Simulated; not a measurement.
## V_O (site 2) in KSbO3 (R-3), charge −1

How does the lattice of KSbO3 (R-3) respond to V_O (site 2) at charge −1, and which states lie at the filling edge? The model is a cell of 40 host atoms with 1 O taken out.

Calculated with an electronic-structure code; plane-wave PAW DFT, LDA; relaxation and single points of a defect supercell at fixed charge in a uniform background.

## (1) Starting point

The cell holds 39 atoms: 8 K, 8 Sb and 23 O. Cell: a = 10.724 Å, b = 10.724 Å, c = 6.693 Å, α = 66.4°, β = 66.4°, γ = 60.0°. It derives from KSbO3 (space group R-3). Nearest the centre at fractional (0.221, 0.518, 0.692): Sb14 at 1.99 Å, Sb3 at 2.01 Å, O7 at 2.53 Å, K11 at 2.54 Å, K2 at 2.79 Å, O6 at 2.80 Å, O29 at 2.80 Å, O10 at 2.89 Å. The cell carries charge −1.

As a file:

```xyz
39
Lattice="-5.3618 9.2870 0.0000 -10.7237 0.0000 0.0000 -2.6809 1.5478 5.9339" Properties=species:S:1:pos:R:3 pbc="T T T"
K    -5.3618    3.0957    5.4942
K    -5.3618    3.0957    0.4396
Sb   -8.0427    4.6435    2.9096
Sb   -2.6809    1.5478    3.0243
O    -4.2738    1.2663    1.8278
O    -6.4498    4.9250    4.1061
O    -7.4901    3.0681    1.8278
O    -3.2336    3.1232    4.1061
O    -4.3216    4.9526    1.8278
O    -6.4021    1.2388    4.1061
K   -10.7237    3.0957    5.4942
K   -10.7237    3.0957    0.4396
Sb  -13.4046    4.6435    2.9096
Sb   -8.0427    1.5478    3.0243
O    -9.6357    1.2663    1.8278
O   -11.8116    4.9250    4.1061
O   -12.8519    3.0681    1.8278
O    -9.6834    4.9526    1.8278
O   -11.7639    1.2388    4.1061
K    -8.0427    7.7391    5.4942
K    -8.0427    7.7391    0.4396
Sb  -10.7237    9.2870    2.9096
Sb   -5.3618    6.1913    3.0243
O    -6.9548    5.9098    1.8278
O    -9.1307    9.5685    4.1061
O   -10.1710    7.7116    1.8278
O    -5.9145    7.7667    4.1061
O    -7.0025    9.5960    1.8278
O    -9.0830    5.8822    4.1061
K   -13.4046    7.7391    5.4942
K   -13.4046    7.7391    0.4396
Sb  -16.0855    9.2870    2.9096
Sb  -10.7237    6.1913    3.0243
O   -12.3166    5.9098    1.8278
O   -14.4926    9.5685    4.1061
O   -15.5328    7.7116    1.8278
O   -11.2763    7.7667    4.1061
O   -12.3643    9.5960    1.8278
O   -14.4448    5.8822    4.1061
```

Known beforehand: the electronic dielectric constant, (3.51, 3.51, 2.86), and the static one, (8.27, 8.27, 5.66), computed on the host (DFPT, LDA).

The cell's shortest repeat is 6.7 Å.

The total moment is held at 1 μB.

## (2) Relaxing the atoms, LDA

Each atom starts 0.05 Å or so off its site in a random direction. Forces are taken at one point at (¼, ¼, ¼). The cell holds 1 electron more than the neutral one, with a uniform background that keeps it neutral on the whole. The electron count is odd, so at least one spin is unpaired; this run locks the moment at 1 μB.

The input, qm1_M1.relax/input.yaml:

```yaml
crystal:
  lattice:
    - [-2.68091384, 4.64347898, -1.0e-08]
    - [-5.36182767, 0.0, 0.0]
    - [-2.68091384, 1.54782634, 5.93385521]
  atoms:
    - { symbol: K, position: [0.35802836, 0.35802836, 0.92591492] }
    - { symbol: K, position: [0.64197164, 0.64197164, 0.07408508] }
    - { symbol: Sb, position: [0.83655347, 0.83655347, 0.49033959] }
    - { symbol: Sb, position: [0.16344653, 0.16344653, 0.50966041] }
    - { symbol: O, position: [0.170029, 0.55805976, 0.30802558] }
    - { symbol: O, position: [0.829971, 0.44194024, 0.69197442] }
    - { symbol: O, position: [0.55805976, 0.96388566, 0.30802558] }
    - { symbol: O, position: [0.44194024, 0.03611434, 0.69197442] }
    - { symbol: O, position: [0.96388566, 0.170029, 0.30802558] }
    - { symbol: O, position: [0.03611434, 0.829971, 0.69197442] }
  supercell: [2, 2, 1]
  defects: [{ vacancy: 17 }]
total_charge: -1
basis:
  ecutwfc: 420
  xc_grid: 2
hamiltonian:
  xc: lda
kpoints:
  mp_grid: { grid: [1, 1, 1], shift: [0.25, 0.25, 0.25] }
magnetization:
  spin_polarized: true
  initial_magnetization: 1
  spin_locking: { lock_magnetization: hard }
scf:
  occupations: { method: fixed }
  max_iter: 100
output:
  forces: true
  charged_corrections: { epsilon: [3.51, 3.51, 2.86], static_epsilon: [8.27, 8.27, 5.66] }
relax:
  f_tol: 0.02
  max_steps: 80
  random_displacement: { amplitude: 0.05, seed: 63 }
checkpoint:
  write: "../qm1_M1.relax.run"
  compress: false
  write_wavefunctions: true
  write_every: 100000
```

Run with:

```
$ dft run input.yaml --threads 2 --pin off --max-ram 3768MiB --backend cpu --events-out ev --progress --plain --runs-dir out
```

Numbers of over 12 decimals in the logs are rounded to 6 here.

Output:

```text
[... repeated set-up lines and file paths are left out, and long positions are rounded to six places ...]
Engine: dft, aarch64-unknown-linux-gnu
Pseudopotentials: kind: paw
Pseudopotential: K, paw, valence charge 9, recommended cutoff 420 eV (normal), K.paw
Pseudopotential: Sb, paw, valence charge 15, recommended cutoff 420 eV (normal), Sb.paw
Pseudopotential: O, paw, valence charge 6, recommended cutoff 420 eV (normal), O.paw
Functional definition: SPW92
  exchange = slater_x
  correlation = pw_c
Crystal: 39 atoms, lattice volume = 590.953 Å³
Basis set: ecut = 420 eV, 11495 PW (Γ), exchange–correlation on 144×144×90 points (8 copies of the dense FFT grid, shifted against one another)
Bands: 205, of which v1, the nominal top of the filled ones, is band 166 counted from 1 (165 counted from 0)
Symmetry: 1 space group operations
k-points: 1
Non-local potential: K, projectors of the file, l = 0: 3, l = 1: 2, l = 2: 2
Non-local potential: Sb, projectors of the file, l = 0: 2, l = 1: 2, l = 2: 2, l = 3: 2
Non-local potential: O, projectors of the file, l = 0: 2, l = 1: 2, l = 2: 1
PAW form: soft (Blöchl's): semilocal exchange-correlation on the pseudo side does not see the compensation charge
PAW frozen core: K, regenerated for the run's functional, and the local potential with it (the file was generated under x = pbe(κ = 0.804, μ = 0.219515), c = pbe(β = 0.066725))
PAW frozen core: Sb, regenerated for the run's functional, and the local potential with it (the file was generated under x = pbe(κ = 0.804, μ = 0.219515), c = pbe(β = 0.066725))
PAW frozen core: O, regenerated for the run's functional, and the local potential with it (the file was generated under x = pbe(κ = 0.804, μ = 0.219515), c = pbe(β = 0.066725))
PAW one-centre angular grid: K, 110 points (default); XC on 64 Gauss nodes
PAW one-centre angular grid: Sb, 590 points (default); XC on 64 Gauss nodes
PAW one-centre angular grid: O, 110 points (default); XC on 64 Gauss nodes
Initial density: superposition of atomic densities (chi_scale 0.1, normalization cell, long waves kept (reshape's long-wave potential 0.24 eV rms))
Starting moments: Σ|m| = 1 μB on 39 of 39 sites
Initial wavefunctions: pseudopotential atomic-orbital guess
Functional: x = slater, c = lda
SCF iter   1: F=—  HF=-75440.910215 eV  |F-HF|=—  |Δ(HF+E_count)|=         —  Δρ=3.23e-2 (↑3.13e-2 ↓3.23e-2)  dr2=5.10e1  dr2_m=5.97e-2  M=1.000 μB ∫|m|=1.019 μB  β_m=0.30  ethr=3.10e-3  ⟨swp⟩=5.0  Hψ=1222  notcnv=0  defer=74
preconditioner: auto → Resta (q_TF=auto, 2.477 Å⁻¹)  ε∞=3.8  [insulator: Δε(μ)=0.368 eV  Ē_g=14.053 eV  n_scr=150 (ndim 8)  ℏωp=23.4 eV  f_vac=0.045  ε∞_Penn≈3.8]
spin=Collinear: Resta preconditioning applied to the charge; magnetization (m = ρ↑ − ρ↓) channel mixes plain (no charge-response kernel on spin).
SCF iter   2: F=—  HF=-75431.327476 eV  |F-HF|=—  |Δ(HF+E_count)|=    9.58e0  Δρ=2.25e-2 (↑2.13e-2 ↓2.25e-2)  dr2=2.40e1  dr2_m=2.13e-2  M=1.000 μB ∫|m|=1.019 μB  β_m=0.61  ethr=3.10e-3  ⟨swp⟩=3.0  Hψ=619  notcnv=0  defer=75
SCF iter   3: F=—  HF=-75422.663216 eV  |F-HF|=—  |Δ(HF+E_count)|=    8.66e0  Δρ=5.22e-3 (↑5.22e-3 ↓5.20e-3)  dr2=8.85e-1  dr2_m=5.43e-3  M=1.000 μB ∫|m|=1.035 μB  β_m=0.72  ethr=3.10e-3  ⟨swp⟩=4.0  Hψ=1139  notcnv=0  defer=74
SCF iter   4: F=—  HF=-75422.433651 eV  |F-HF|=—  |Δ(HF+E_count)|=   2.30e-1  Δρ=4.06e-3 (↑4.06e-3 ↓3.99e-3)  dr2=3.61e-1  dr2_m=2.97e-4  M=1.000 μB ∫|m|=1.038 μB  β_m=0.66  ethr=2.67e-4  ⟨swp⟩=3.0  Hψ=579  notcnv=0  defer=75
SCF iter   5: F=—  HF=-75422.362376 eV  |F-HF|=—  |Δ(HF+E_count)|=   7.13e-2  Δρ=2.25e-3 (↑2.25e-3 ↓1.34e-3)  dr2=9.60e-2  dr2_m=3.56e-3  M=1.000 μB ∫|m|=1.039 μB  β_m=0.68  ethr=1.09e-4  ⟨swp⟩=3.0  Hψ=579  notcnv=0  defer=75
SCF iter   6: F=—  HF=-75422.353159 eV  |F-HF|=—  |Δ(HF+E_count)|=   9.22e-3  Δρ=9.44e-4 (↑9.44e-4 ↓5.93e-4)  dr2=2.21e-2  dr2_m=5.76e-4  M=1.000 μB ∫|m|=1.039 μB  β_m=0.64  ethr=2.90e-5  ⟨swp⟩=3.0  Hψ=547  notcnv=0  defer=75
SCF iter   7: F=—  HF=-75422.351165 eV  |F-HF|=—  |Δ(HF+E_count)|=   1.99e-3  Δρ=3.59e-4 (↑3.48e-4 ↓3.59e-4)  dr2=3.35e-3  dr2_m=4.00e-6  M=1.000 μB ∫|m|=1.039 μB  β_m=0.61  ethr=6.66e-6  ⟨swp⟩=2.5  Hψ=480  notcnv=0  defer=75
SCF iter   8: F=—  HF=-75422.351329 eV  |F-HF|=—  |Δ(HF+E_count)|=   1.64e-4  Δρ=1.60e-4 (↑1.60e-4 ↓1.15e-4)  dr2=6.77e-4  dr2_m=1.14e-5  M=1.000 μB ∫|m|=1.039 μB  β_m=0.64  ethr=1.01e-6  ⟨swp⟩=2.0  Hψ=561  notcnv=0  defer=75
SCF iter   9: F=—  HF=-75422.351433 eV  |F-HF|=—  |Δ(HF+E_count)|=   1.05e-4  Δρ=7.69e-5 (↑7.69e-5 ↓7.22e-5)  dr2=1.51e-4  dr2_m=7.33e-7  M=1.000 μB ∫|m|=1.039 μB  β_m=0.62  ethr=2.05e-7  ⟨swp⟩=2.0  Hψ=440  notcnv=0  defer=75
SCF iter  10: F=—  HF=-75422.351453 eV  |F-HF|=—  |Δ(HF+E_count)|=   1.99e-5  Δρ=3.21e-5 (↑3.21e-5 ↓2.59e-5)  dr2=2.45e-5  dr2_m=4.50e-7  M=1.000 μB ∫|m|=1.039 μB  β_m=0.66  ethr=4.57e-8  ⟨swp⟩=2.0  Hψ=559  notcnv=0  defer=75
SCF iter  11: F=-75422.351461 eV  HF=-75422.351461 eV  |F-HF|=2.89e-7  |Δ(HF+E_count)|=   7.98e-6  Δρ=1.10e-5 (↑1.09e-5 ↓1.10e-5)  dr2=3.18e-6  dr2_m=7.44e-9  M=1.000 μB ∫|m|=1.039 μB  ethr=3.02e-9  ⟨swp⟩=4.0  Hψ=1070  notcnv=0
SCF 1 converged in 11 iterations: F = -75422.351461 eV  dr2 = 3.18e-6
  greatest PAW one-centre occupation: 1.000 electrons in one spin orbital (limit 2), on the Sb atom at site 2 (counted from 0), in its partial waves of l = 2
relax step   1: F+E_penalty+E_count = -75422.35146075 eV  Δ(F+E_penalty+E_count) = +0.000e0 eV  max|allowed force component| = 2.466e0 eV/Å  Δτ_max = 0.0000 Å  (11 SCF iters, dr2 threshold 1.00e-5 eV, accepted)
[... the SCF cycles and remarks between the steps are left out from here to the last step ...]
relax step   2: F+E_penalty+E_count = -75423.45107102 eV  Δ(F+E_penalty+E_count) = -1.100e0 eV  max|allowed force component| = 1.916e0 eV/Å  Δτ_max = 0.1791 Å  (8 SCF iters, dr2 threshold 1.00e-4 eV, accepted)
relax step   3: F+E_penalty+E_count = -75424.01571668 eV  Δ(F+E_penalty+E_count) = -5.646e-1 eV  max|allowed force component| = 5.764e-1 eV/Å  Δτ_max = 0.2000 Å  (7 SCF iters, dr2 threshold 1.00e-4 eV, accepted)
relax step   4: F+E_penalty+E_count = -75423.90379061 eV  Δ(F+E_penalty+E_count) = +1.119e-1 eV  max|allowed force component| = 1.283e0 eV/Å  Δτ_max = 0.2000 Å  (7 SCF iters, dr2 threshold 3.01e-5 eV, rejected (line search))
relax step   5: F+E_penalty+E_count = -75424.07296003 eV  Δ(F+E_penalty+E_count) = -5.724e-2 eV  max|allowed force component| = 2.670e-1 eV/Å  Δτ_max = 0.0899 Å  (10 SCF iters, accepted)
[...]
relax step   8: F+E_penalty+E_count = -75424.08266950 eV  Δ(F+E_penalty+E_count) = -5.476e-4 eV  max|allowed force component| = 1.102e-2 eV/Å  Δτ_max = 0.0113 Å  (7 SCF iters, accepted)
NSCF: frozen V_eff on 1 k-points
the band table was solved once a step of the walk had ended and its energy, with any forces and stress, was formed, with the checks that follow a solve (1890 applications of the Hamiltonian). They found nothing against the state; [...]
SCF converged after 7 iterations
Stability checked in part: among states of this total moment the steps that led to this state did not find it unstable. No probe was made; neither looks for a lower state of another moment (fixed_total_moment; see scf.lower_state_search)
Magnetization: 1.0000 μB (166.0000 up, 165.0000 down)
Absolute magnetization: 1.0588 μB (∫|ρ↑−ρ↓|, with the PAW one-centre terms)
Spin contamination: 0.0010 ħ² per cell (⟨S²⟩ above its minimum at these occupations)
Per-site moments (μB) at R_I (Å): [(0.000484348, 1.036119), (0.000180862, 1.020795), (0.071715, 0.816956), [... 36 left out ...]
Free energy (F): -75424.082670 eV
Harris-Foulkes:  -75424.082670 eV  (|F-HF|=5.57e-8)
Internal energy: -75424.082670 eV  (E = F + TS)
E sigma→0 (E₀):  -75424.082670 eV
Fermi energy:    8.261683 (↑ 8.261683, ↓ 7.006049) eV
--- Per-component energies (eV) ---
  E_band       = -2362.170470
  E_kinetic    = 7767.404141
  E_local      = -29685.873585  (includes V_loc(G=0)·N_el)
  E_nonlocal   = 4270.063038
  E_hartree    = 12353.140411
  E_xc         = -3853.704985
  E_vxc        = -4259.371185  (∫ρ·V_xc dr)
  E_paw        = -44803.196664  (= ΣΔE_a)
  E_vpaw       = -5160.735075  (= ΣTr[D̂ρ^β])
  E_aug_tail   = 0.056685  (compensation charges beyond the density's cutoff)
  E_ewald      = -21480.731493
  E_core_change = 8.759782  (= ΣΔE_core)
  E_smearing   = -0.000000  (= −TS)
  E_closure    = -0.000000  (closes the sum)
  E_deformation_potential = -15.294876  (in the stress; not in F)
  Σ components = -75424.082670   (vs F -75424.082670, Δ=0.00e0)
--- Forces (eV/Å), atoms counted from 1 ---
  atom   1  K     -0.00012276     0.00026066     0.00073860
  atom   2  K      0.00396122    -0.00046677    -0.00094960
  atom   3  Sb     0.00102824    -0.01101607     0.00077460
  atom   4  Sb    -0.00361349     0.00438968    -0.00170121
  atom   5  O     -0.00185759    -0.00212229     0.00097955
  atom   6  O      0.00409383     0.00135817    -0.00062380
  atom   7  O     -0.00259223     0.00330012     0.00323405
  atom   8  O     -0.00068929    -0.00251354    -0.00273653
  atom   9  O      0.00040373    -0.00655086    -0.00499582
  atom  10  O     -0.00084143     0.00163474     0.00158738
  atom  11  K     -0.00237084     0.00214932     0.00191935
  atom  12  K      0.00008896     0.00072673    -0.00044876
  atom  13  Sb     0.00266002    -0.00460701     0.00322177
  atom  14  Sb     0.00355321     0.00905614    -0.00446485
  atom  15  O      0.00245702    -0.00213701    -0.00040119
  atom  16  O     -0.00040097     0.00088918    -0.00467314
  atom  17  O      0.00026661     0.00610364    -0.00121649
  atom  18  O     -0.00036389    -0.00094562    -0.00092320
  atom  19  O     -0.00106535    -0.00019235     0.00444360
  atom  20  K     -0.00042832     0.00045839    -0.00057819
  atom  21  K     -0.00112917     0.00127069     0.00124250
  atom  22  Sb     0.00341581     0.00103426    -0.00205123
  atom  23  Sb    -0.00155264    -0.00320463     0.00468564
  atom  24  O      0.00272984     0.00039920    -0.00349495
  atom  25  O      0.00122345    -0.00035635     0.00074164
  atom  26  O     -0.00112403    -0.00158784    -0.00293155
  atom  27  O     -0.00052685    -0.00011907     0.00064366
  atom  28  O     -0.00071940    -0.00067963     0.00192360
  atom  29  O     -0.00233553     0.00068473    -0.00010201
  atom  30  K     -0.00009123    -0.00132809     0.00272022
  atom  31  K      0.00053310     0.00234410    -0.00030666
  atom  32  Sb    -0.00276435    -0.00083788    -0.00751193
  atom  33  Sb     0.00055396    -0.00437760     0.00687742
  atom  34  O     -0.00232398     0.00035657    -0.00122928
  atom  35  O      0.00116264     0.00155534     0.00399393
  atom  36  O      0.00127096     0.00179706     0.00081388
  atom  37  O      0.00092095     0.00449911     0.00109855
  atom  38  O      0.00091038    -0.00226233    -0.00036169
  atom  39  O     -0.00433210     0.00101964     0.00006682
  max |Σ_I F_I| component: 1.75e-5 eV/Å
--- Charged-cell corrections in eV (Makov–Payne, q = -1.000 e, ε = [8.270, 8.270, 5.660]) ---
  F (periodic)     = -75424.082670  (uncorrected; the corrections below are reported, never added to it)
  E_corr1          = +0.332681  (monopole, q²α_M/2ε̄L, of the cell on which ε is isotropic)
  F Makov-Payne    = -75423.749989  (F + E_corr1; no measured alignment; for a localised charge, not one spread in a band: unchecked)
  no potential alignment in this run, which stands beside a crystal: run the host's input off dft write-host-input, and read the two finished runs by dft place-levels (neither reads a slab, a wire or a sheet, whose cell leaves a vacuum)
--- Band table (eV) ---
  k-point 0 ↑: bands = ["-22.4001", "-22.3899", "-22.3406", "-22.3108", [... 197 left out ...] "14.9644", "15.0411", "15.0948", "15.2499"]
  k-point 0 ↓: bands = ["-22.3998", "-22.3897", "-22.3402", "-22.3103", [... 197 left out ...] "14.9857", "15.0695", "15.1156", "15.2728"]
--- Relaxed structure (8 steps of the walk, 7 accepted, 0 SCFs on fresh bases) ---
  F+E_penalty+E_count = -75424.08266950 eV   max|allowed force component| = 1.102e-2 eV/Å
  atoms:
    - { symbol: K, position: [0.176023, 0.168923, 0.933088] }
    - { symbol: K, position: [0.327320, 0.315522, 0.074070] }
    - { symbol: Sb, position: [0.414784, 0.425574, 0.482603] }
    - { symbol: Sb, position: [0.080579, 0.080021, 0.509530] }
    - { symbol: O, position: [0.090486, 0.274825, 0.311719] }
    - { symbol: O, position: [0.408984, 0.216669, 0.703701] }
    - { symbol: O, position: [0.287289, 0.496818, 0.266213] }
    - { symbol: O, position: [0.219607, 0.014066, 0.693321] }
    - { symbol: O, position: [0.474723, 0.086374, 0.315207] }
    - { symbol: O, position: [0.017771, 0.406533, 0.701397] }
    - { symbol: K, position: [0.180070, 0.670309, 0.914585] }
    - { symbol: K, position: [0.320607, 0.808471, 0.077216] }
    - { symbol: Sb, position: [0.417212, 0.916155, 0.491493] }
    - { symbol: Sb, position: [0.087572, 0.583021, 0.509969] }
    - { symbol: O, position: [0.071238, 0.793276, 0.292066] }
    - { symbol: O, position: [0.413098, 0.719556, 0.686963] }
    - { symbol: O, position: [0.278131, 0.976368, 0.309167] }
    - { symbol: O, position: [0.500676, 0.583068, 0.294100] }
    - { symbol: O, position: [0.019432, 0.912278, 0.686965] }
    - { symbol: K, position: [0.677872, 0.178680, 0.931291] }
    - { symbol: K, position: [0.811536, 0.328473, 0.078431] }
    - { symbol: Sb, position: [0.923128, 0.415352, 0.496057] }
    - { symbol: Sb, position: [0.573944, 0.083707, 0.519268] }
    - { symbol: O, position: [0.580259, 0.278742, 0.314306] }
    - { symbol: O, position: [0.913544, 0.217988, 0.691932] }
    - { symbol: O, position: [0.788013, 0.481518, 0.307394] }
    - { symbol: O, position: [0.716407, 0.023841, 0.693675] }
    - { symbol: O, position: [0.974246, 0.091647, 0.310635] }
    - { symbol: O, position: [0.526143, 0.415807, 0.694406] }
    - { symbol: K, position: [0.680312, 0.681710, 0.926863] }
    - { symbol: K, position: [0.826821, 0.820176, 0.078813] }
    - { symbol: Sb, position: [0.911339, 0.922839, 0.487733] }
    - { symbol: Sb, position: [0.588312, 0.579855, 0.508472] }
    - { symbol: O, position: [0.590050, 0.779911, 0.311750] }
    - { symbol: O, position: [0.903112, 0.732937, 0.691041] }
    - { symbol: O, position: [0.768194, 0.988525, 0.310586] }
    - { symbol: O, position: [0.724213, 0.520852, 0.692201] }
    - { symbol: O, position: [0.987319, 0.581271, 0.312686] }
    - { symbol: O, position: [0.515266, 0.912230, 0.696008] }
```

The job ended after 2.5 min (2 threads of Arm Neoverse V2, shared host; peak memory 1.5 GiB).

Relaxation path:

| step | energy less that of the first step (eV) | largest force component (eV/Å) |
| --- | --- | --- |
| 1 | 0.0000 | 2.4662 |
| 2 | -1.0996 | 1.9157 |
| 3 | -1.6643 | 0.5764 |
| 4 | -1.5523 | 1.2831 |
| 5 | -1.7215 | 0.2670 |
| 6 | -1.7242 | 0.0767 |
| 7 | -1.7307 | 0.0270 |
| 8 | -1.7312 | 0.0110 |

Relaxation step 4 was tried and not accepted.

The atoms that moved most (Å, from the sites as typed, ahead of the random displacement, the mean shift of all atoms taken out):

| atom | dx | dy | dz | length |
| --- | --- | --- | --- | --- |
| O7 | -0.093 | 0.015 | -0.248 | 0.265 |
| O18 | -0.044 | 0.156 | -0.082 | 0.181 |
| O15 | -0.037 | -0.149 | -0.095 | 0.181 |
| K11 | 0.117 | -0.004 | -0.067 | 0.135 |
| K12 | 0.126 | 0.005 | 0.019 | 0.128 |
| O35 | -0.064 | -0.108 | -0.005 | 0.126 |
| K1 | 0.104 | -0.013 | 0.043 | 0.113 |
| O29 | -0.060 | 0.082 | 0.015 | 0.103 |

Final coordinates:

```xyz
39
Lattice="-5.3618 9.2870 0.0000 -10.7237 0.0000 0.0000 -2.6809 1.5478 5.9339" Properties=species:S:1:pos:R:3 pbc="T T T"
K    -5.2568    3.0790    5.5368
K    -5.3372    3.1545    0.4395
Sb   -8.0815    4.5991    2.8637
Sb   -2.6562    1.5370    3.0235
O    -4.2680    1.3228    1.8497
O    -6.4029    4.8874    4.1757
O    -7.5818    3.0801    1.5797
O    -3.1871    3.1126    4.1141
O    -4.3167    4.8966    1.8704
O    -6.3352    1.2507    4.1620
K   -10.6056    3.0879    5.4270
K   -10.5958    3.0970    0.4582
Sb  -13.3792    4.6354    2.9164
Sb   -8.0888    1.6026    3.0261
O    -9.6718    1.1136    1.7331
O   -11.7729    4.8997    4.0763
O   -12.7904    3.0615    1.8346
O    -9.7256    5.1050    1.7451
O   -11.7288    1.2438    4.0764
K    -8.0475    7.7368    5.5261
K    -8.0840    7.6581    0.4654
Sb  -10.7336    9.3409    2.9435
Sb   -5.3671    6.1339    3.0813
O    -6.9430    5.8753    1.8650
O    -9.0909    9.5550    4.1058
O   -10.2129    7.7940    1.8240
O    -5.9566    7.7269    4.1162
O    -7.0393    9.5286    1.8433
O    -9.1417    5.9611    4.1205
K   -13.4430    7.7527    5.4999
K   -13.4398    7.8006    0.4677
Sb  -16.0902    9.2185    2.8941
Sb  -10.7358    6.2507    3.0172
O   -12.3630    5.9623    1.8499
O   -14.5547    9.4568    4.1005
O   -15.5522    7.6149    1.8430
O   -11.3243    7.7971    4.1074
O   -12.3655    9.6532    1.8554
O   -14.4111    5.8626    4.1300
```

The largest force component ends at 0.0110 eV/Å, within the tolerance of 0.02 eV/Å. The energy fell by 1.73 eV, counted from the randomly displaced start.

The atoms nearest to the centre after the run:

| atom | distance (Å) |
| --- | --- |
| Sb14 | 1.933 |
| Sb3 | 1.996 |
| K11 | 2.406 |
| O7 | 2.722 |
| O6 | 2.815 |
| K2 | 2.823 |
| O29 | 2.890 |
| O10 | 2.936 |

(Part 1 of 2 ends here.)

[Logs are printed without paths, hosts, clocks, repeated set-up lines and the standing remarks that a program may print on its own settings, such as how far it seeks lower states.]

[Hosts, paths, dates, database ids (printed as entryN), source tags and the programs' standing remarks are cut or masked in the printed files.]

[A defect's name tells the site on which it was built; relaxed atoms can leave that site.]

[For some hosts the program warned that the k-mesh of the response run may be too coarse for force constants and the static dielectric constant; such warnings are not shown here.]
